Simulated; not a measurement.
# Charge state 0 of S_O in KLaPdO3 (C2/m), part 2 of 2

One charge state (0) of a substitutional impurity in KLaPdO3 (C2/m), run in a cell of 24 host atoms with 1 O taken out and 1 S put in.

Plane-wave PAW DFT, PBEsol; relaxation and single points of a defect supercell.

So far: The starting structure; Relaxation, PBEsol.

## (3) Single point

Level of this step: plane-wave PAW DFT, PBEsol; single point of a neutral defect supercell on the structure relaxed with PBEsol; PAW set soft_1.

Defect states can disperse in a cell of this size, so the energy is taken again at a 2×2×2 shifted mesh, on the relaxed structure. This run also reports how far each state near the gap is spread.

The sampling is now a 2×2×2 shifted mesh.

q0.point/input.yaml

```yaml
crystal:
  checkpoint: "../q0.relax.run"
  host: checkpoint
basis:
  ecutwfc: 420
  xc_grid: 2
hamiltonian:
  xc: pbesol
  pseudopotentials: { kind: paw, paw: { folder: soft_1 }, xc_functional: pbe }
kpoints:
  mp_grid: { grid: [2, 2, 2], shift: [0.5, 0.5, 0.5] }
scf:
  occupations: { method: fermi_dirac, width: 0.01 }
  max_iter: 100
output:
  forces: true
  eigenvalues: true
  charged_corrections:
    epsilon: [[5.72, 0.0, 0.12], [0.0, 7.29, 0.0], [0.12, 0.0, 4.3]]
    static_epsilon: [[15.25, 0.0, -0.51], [0.0, 18.48, 0.0], [-0.51, 0.0, 9.98]]
    defect_position: [0.424455, 0.697821, 0.713589]
  eigenstates: { localisation: true }
  populations: true
  band_densities: [{ bands: [v1, v1] }, { bands: [c1, c1] }]
  write_density: true
  write_potential: true
  volumetric_format: npy
checkpoint:
  read: "../q0.relax.run"
  write: "../q0.point.run"
  compress: false
  write_wavefunctions: false
  write_every: 100000
```

Run with:

```
$ dft run input.yaml --threads 4 --pin off --max-ram 15073MiB --backend cpu --events-out ev --progress --plain --runs-dir out
```

Numbers of over 12 decimals in the logs are rounded to 6 here.

What it wrote:

```text
[...]
crystal.checkpoint: the structure is that of <dir>, a `relax` run, at its step 7: its result, under pbesol at a charge of 0 e; 24 atoms read, 0 with a starting moment; crystal.structure_sha256 for this input is
La: projections on atomic orbitals take those of the free atom [Kr 4d10] 4f0 5s2 5p6 5d1 6s2, of charge +0.00 (hamiltonian.pseudopotentials.projection_atoms); the dataset's partial waves leave at most 1.9e-5 of an orbital's norm unspanned inside its sphere
[...]
Crystal: 24 atoms, lattice volume = 377.356 Å³
Basis set: ecut = 420 eV, 7387 PW (Γ), exchange–correlation on 108×96×100 points (8 copies of the dense FFT grid, shifted against one another)
Bands: 136, of which v1, the nominal top of the filled ones, is band 112 counted from 1 (111 counted from 0)
Symmetry: 1 space group operations
[...]
k-points: 4 of 8 (time reversal used)
[...]
Stability of the state it starts from, as read at its close in the unpolarized treatment: not read negative (Ritz values of 1 − χ₀K, real part plus size of imaginary part, from 1.1 to 2.3, by its mixing steps under no symmetry)
[...]
iter 1 solved again at ethr=1.42e-6 eV; its pass at ethr=3.10e-3 eV (dr2=3.17e-3 eV) is discarded
[...]
SCF iter   8: F=-65409.857929 eV  HF=-65409.857929 eV  |F-HF|=3.10e-9  |Δ(HF+E_count)|=   8.05e-9  Δρ=1.97e-6  dr2=1.61e-8  ethr=4.46e-11  ⟨swp⟩=8.5  Hψ=3532  notcnv=0
SCF 1 converged in 8 iterations: F = -65409.857929 eV  dr2 = 1.61e-8
[...]
SCF converged after 8 iterations
Free energy (F): -65409.857929 eV
[...]
Internal energy: -65409.857929 eV  (E = F + TS)
E sigma→0 (E₀):  -65409.857929 eV
Fermi energy:    10.748386 eV
[...]
--- Forces (eV/Å), atoms counted from 1 ---
  atom   1  K     -0.00689136    -0.02782164     0.02008620
  atom   2  K     -0.02008886     0.04480487    -0.03136804
  atom   3  La    -0.00408337     0.00548143     0.04406273
  [... 4 atoms left out ...]
  atom   8  O     -0.00538299     0.04413947    -0.01321483
  atom   9  O     -0.00589625     0.04880995     0.03668416
  [... 1 atom left out ...]
  atom  11  S      0.03646973    -0.03082192    -0.01815151
  [... 2 atoms left out ...]
  atom  14  K      0.00987581     0.04210646     0.02100251
  atom  15  La    -0.04960938     0.02256690    -0.01387225
  [... 2 atoms left out ...]
  atom  18  Pd     0.01037940    -0.02060343    -0.00967494
  [... 2 atoms left out ...]
  atom  21  O     -0.01962855     0.04081274     0.00821594
  [... 3 atoms left out ...]
  max |Σ_I F_I| component: 9.03e-6 eV/Å
--- Band table (eV) ---
[...]
[... further k-points left out ...]
--- Löwdin populations: 24 sites ---
  site symbol       q [e]
     0      K      8.3361
     1      K      8.2944
     2     La     10.5118
  [... 4 atoms left out ...]
     7      O      6.6655
     8      O      6.7070
  [... 1 atom left out ...]
    10      S      6.5792
  [... 2 atoms left out ...]
    13      K      8.3115
    14     La     10.5059
  [... 2 atoms left out ...]
    17     Pd     16.8416
  [... 2 atoms left out ...]
    20      O      6.7143
  [... 3 atoms left out ...]
  spilling = 0.006041 (of n_electrons = 224.000000)
--- Band densities, each state counted as filled ---
  window                                       electrons  max residual (eV)  cut levels
  bands: [v1, v1]                               2.000000             3.0e-9           0
  bands: [c1, c1]                               2.000000             2.6e-4           0
```

It took 16 s on 4 threads of Arm Neoverse V1, shared host; peak memory 1.2 GiB.

Under PBEsol at a 2×2×2 shifted mesh the largest force component on this structure is 0.07 eV/Å.

States next to the filling edge at the first k-point, on the run's own zero (eigenstates.tsv). The participation number counts the atoms that a state is spread over, of 24; bands count from 0.

```
spin  band  energy (eV)  occupation  participation  largest share on  share
both   106        9.501        2.00            9.9               S11   0.19
both   107        9.601        2.00            9.4               Pd6   0.19
both   108        9.726        2.00           10.0               Pd5   0.19
both   109        9.784        2.00           10.6               Pd5   0.17
both   110        9.872        2.00            9.3               Pd5   0.21
both   111       10.170        2.00           13.0               Pd5   0.15
both   112       11.324        0.00            8.2              Pd17   0.23
both   113       11.385        0.00            8.8              Pd18   0.22
both   114       12.556        0.00           10.9               Pd6   0.20
both   115       12.834        0.00            9.1               Pd5   0.21
both   116       13.132        0.00           16.9               Pd6   0.13
```

Under PBEsol at the first k-point of a 2×2×2 shifted mesh, the highest filled state is spread over 13 of 24 atoms, and the lowest empty one, 1.15 eV above it, is spread over 8 of 24 atoms.

Löwdin populations of the atoms near the centre, and their excess over far atoms of the same element, which can also hold differences between inequivalent host sites (the log counts sites from 0):

```
atom  distance from the centre (Å)  electrons  excess
 S11                          0.48      6.579       -
Pd18                          2.09     16.842   0.108
La15                          2.57     10.506   0.074
 La3                          2.58     10.512   0.080
 O21                          2.84      6.714  -0.030
  O9                          2.89      6.707  -0.037
  K1                          2.96      8.336   0.039
 K14                          3.13      8.312   0.014
```

Smooth density of the highest filled band in the ac plane at fractional y = 0.698, through the centre, with atoms of K and La and O and S within 0.45 Å of it.

Values in units of 1e-2 Å⁻³, 11 rows by 16 columns, each cell a mean:
```
0.0 0.1 0.5 0.4 0.1 0.0 0.0 0.0 0.0 0.1 0.4 0.5 0.1 0.0 0.0 0.0
0.1 0.2 1.0 0.8 0.1 0.1 0.1 0.1 0.1 0.1 0.8 1.0 0.2 0.1 0.2 0.2
2.0 0.2 0.1 0.1 0.3 0.8 0.7 0.6 0.6 0.2 0.1 0.2 0.2 1.5 5.1 5.2
2.0 0.4 0.1 0.3 0.9 2.2 1.2 1.3 2.1 0.8 0.3 0.1 0.3 1.6 4.9 4.8
0.2 0.1 0.1 0.2 0.6 1.4 1.3 1.5 1.5 0.6 0.2 0.1 0.1 0.2 0.2 0.2
0.0 0.1 0.2 0.1 0.1 0.3 0.3 0.4 0.3 0.1 0.1 0.2 0.1 0.0 0.0 0.0
0.0 0.1 0.2 0.1 0.0 0.0 0.0 0.0 0.0 0.0 0.1 0.1 0.1 0.0 0.0 0.0
0.0 0.1 0.1 0.0 0.0 0.0 0.1 0.1 0.0 0.0 0.0 0.1 0.1 0.0 0.0 0.0
0.5 0.1 0.1 0.1 0.2 0.6 1.4 1.3 0.6 0.2 0.1 0.1 0.2 0.5 1.1 1.1
0.9 0.1 0.0 0.1 0.2 1.6 5.2 5.4 1.6 0.3 0.1 0.1 0.2 1.1 3.3 3.0
0.1 0.2 0.8 0.6 0.1 0.3 0.6 0.7 0.3 0.1 0.5 0.7 0.2 0.1 0.2 0.2
```
Columns run along a (7.9 Å), rows up along c (7.4 Å). Atoms in or near the plane, at fractional coordinates: K at (0.15, 0.42), La at (0.17, 0.93), O at (0.42, 0.13), S at (0.42, 0.65), K at (0.71, 0.43), La at (0.68, 0.92), O at (0.92, 0.14), O at (0.93, 0.72).

Smooth density of the lowest empty band in the ac plane at fractional y = 0.698, through the centre, with atoms of K and La and O and S within 0.45 Å of it.

Ten steps, logarithmic in the rise over the least value, from '0' (0.00 Å⁻³) to '9' (0.10 Å⁻³), each cell a mean:
```
0122310000000122210000
0023320000000123210000
0001100000000011100000
0000000111110000000010
0000000122210000000243
1000000233321000000375
1000001233321000000254
0000001234421000000121
0000000233320000000000
0000000112110000000000
0011100000000011100000
0122100000000011210000
0112100000000001100000
0000000000000000000000
1000000022210000000232
2000000246520000002576
4000000279830000003798
3000000268730000002687
1001100023210011001233
0011210000000122100000
```
Columns run along a (7.9 Å), rows up along c (7.4 Å). Atoms in or near the plane, at fractional coordinates: K at (0.15, 0.42), La at (0.17, 0.93), O at (0.42, 0.13), S at (0.42, 0.65), K at (0.71, 0.43), La at (0.68, 0.92), O at (0.92, 0.14), O at (0.93, 0.72).

Valence density in the ac plane at fractional y = 0.698, through the centre, with atoms of K and La and O and S within 0.45 Å of it. It is the smooth field of the valence electrons, not physical close to the nuclei.

Ten steps, logarithmic in the rise over the least value, from '0' (0.0 e/Å³) to '9' (7.1 e/Å³), each cell a mean:
```
3567765311124667664211
3567765311125677664211
3566665221124666653333
4455553333333556544565
6333333455543333335798
6311123555553211125899
5310023554554210024788
3110113555553210012455
1123223455543223321222
1466642234322356642000
3688863111112578864100
3688863000002588874100
3678752000001478863100
2456531011100245542111
2223211133321112222344
4210001367642000024676
5310002589853100125898
5322222589863222225898
4345543467643344434676
3466664334334566653333
```
Columns run along a (7.9 Å), rows up along c (7.4 Å). Atoms in or near the plane, at fractional coordinates: K at (0.15, 0.42), La at (0.17, 0.93), O at (0.42, 0.13), S at (0.42, 0.65), K at (0.71, 0.43), La at (0.68, 0.92), O at (0.92, 0.14), O at (0.93, 0.72).

## (4) A series in k-mesh

q0.s0/input.yaml

```yaml
crystal:
  checkpoint: "../q0.relax.run"
  host: checkpoint
basis:
  ecutwfc: 420
  xc_grid: 2
hamiltonian:
  xc: pbesol
  pseudopotentials: { kind: paw, paw: { folder: soft_1 }, xc_functional: pbe }
kpoints:
  mp_grid: { grid: [1, 1, 1] }
scf:
  occupations: { method: fermi_dirac, width: 0.01 }
  max_iter: 100
output:
  forces: true
  eigenvalues: true
  charged_corrections:
    epsilon: [[5.72, 0.0, 0.12], [0.0, 7.29, 0.0], [0.12, 0.0, 4.3]]
    static_epsilon: [[15.25, 0.0, -0.51], [0.0, 18.48, 0.0], [-0.51, 0.0, 9.98]]
    defect_position: [0.424455, 0.697821, 0.713589]
checkpoint:
  read: "../q0.relax.run"
  write: "../q0.s0.run"
  compress: false
  write_wavefunctions: false
  write_every: 100000
```

Single points on the same structure, on Arm Neoverse V1, shared host:

```
          setting  threads  energy less the last (eV)  largest force (eV/Å)  SCF cycles   time  peak memory (GiB)
      1x1x1 Gamma        4                     2.3291                 0.444          10  2.6 s               0.54
1x1x1 zone corner        4                    -1.7201                 0.259          10  2.5 s               0.64
      2x2x2 Gamma        4                     0.1039                 0.189           9   11 s                1.5
    2x2x2 shifted        4                    -0.1176                 0.066           8   13 s                1.2
      3x3x3 Gamma        4                     0.0000                 0.130           8   39 s                1.6
```

## (5) Summary of results

```json
{
  "charge": "0",
  "total moment": "none, the run has no spin polarisation",
  "energy gained in the first finished relaxation of this state as set up": "1.71 eV, from the randomly displaced start",
  "largest displacement from the ideal sites": "0.48 Å",
  "neighbours of S11": "Pd 2.26, K 2.78, K 2.83, K 2.86, La 2.87, La 2.88 Å",
  "move of S11 off its site": "0.48 Å",
  "highest filled state at the first k-point": "spread over 13 of 24 atoms",
  "lowest empty state at the first k-point": "1.15 eV above it, spread over 8 of 24 atoms"
}
```

**Reading.** At charge 0 the cell relaxes by 1.71 eV from its start (a figure that depends in part on that start) in its first finished relaxation; after the last one (PBEsol) atoms stand up to 0.48 Å from the ideal sites; at the first k-point the highest filled state is spread over 13 of 24 atoms and the lowest empty one lies 1.15 eV above it. The energy fell by 1.713 eV from the randomly displaced start; against the sites as typed, S11 ends farthest off, by 0.48 Å, once the mean shift is taken out. Limits: the images are only 6.9 Å apart; PBEsol makes the gap too small and tends to spread out bound carriers; spin–orbit coupling, which can matter with heavy atoms, is left out.

[Logs are printed without paths, hosts, clocks, repeated set-up lines and the standing remarks that a program may print on its own settings, such as how far it seeks lower states.]

[Hosts, paths, dates, database ids (printed as entryN), source tags and the programs' standing remarks are cut or masked in the printed files.]

[A defect's name tells the site on which it was built; relaxed atoms can leave that site.]

[For some hosts the program warned that the k-mesh of the response run may be too coarse for force constants and the static dielectric constant; such warnings are not shown here.]
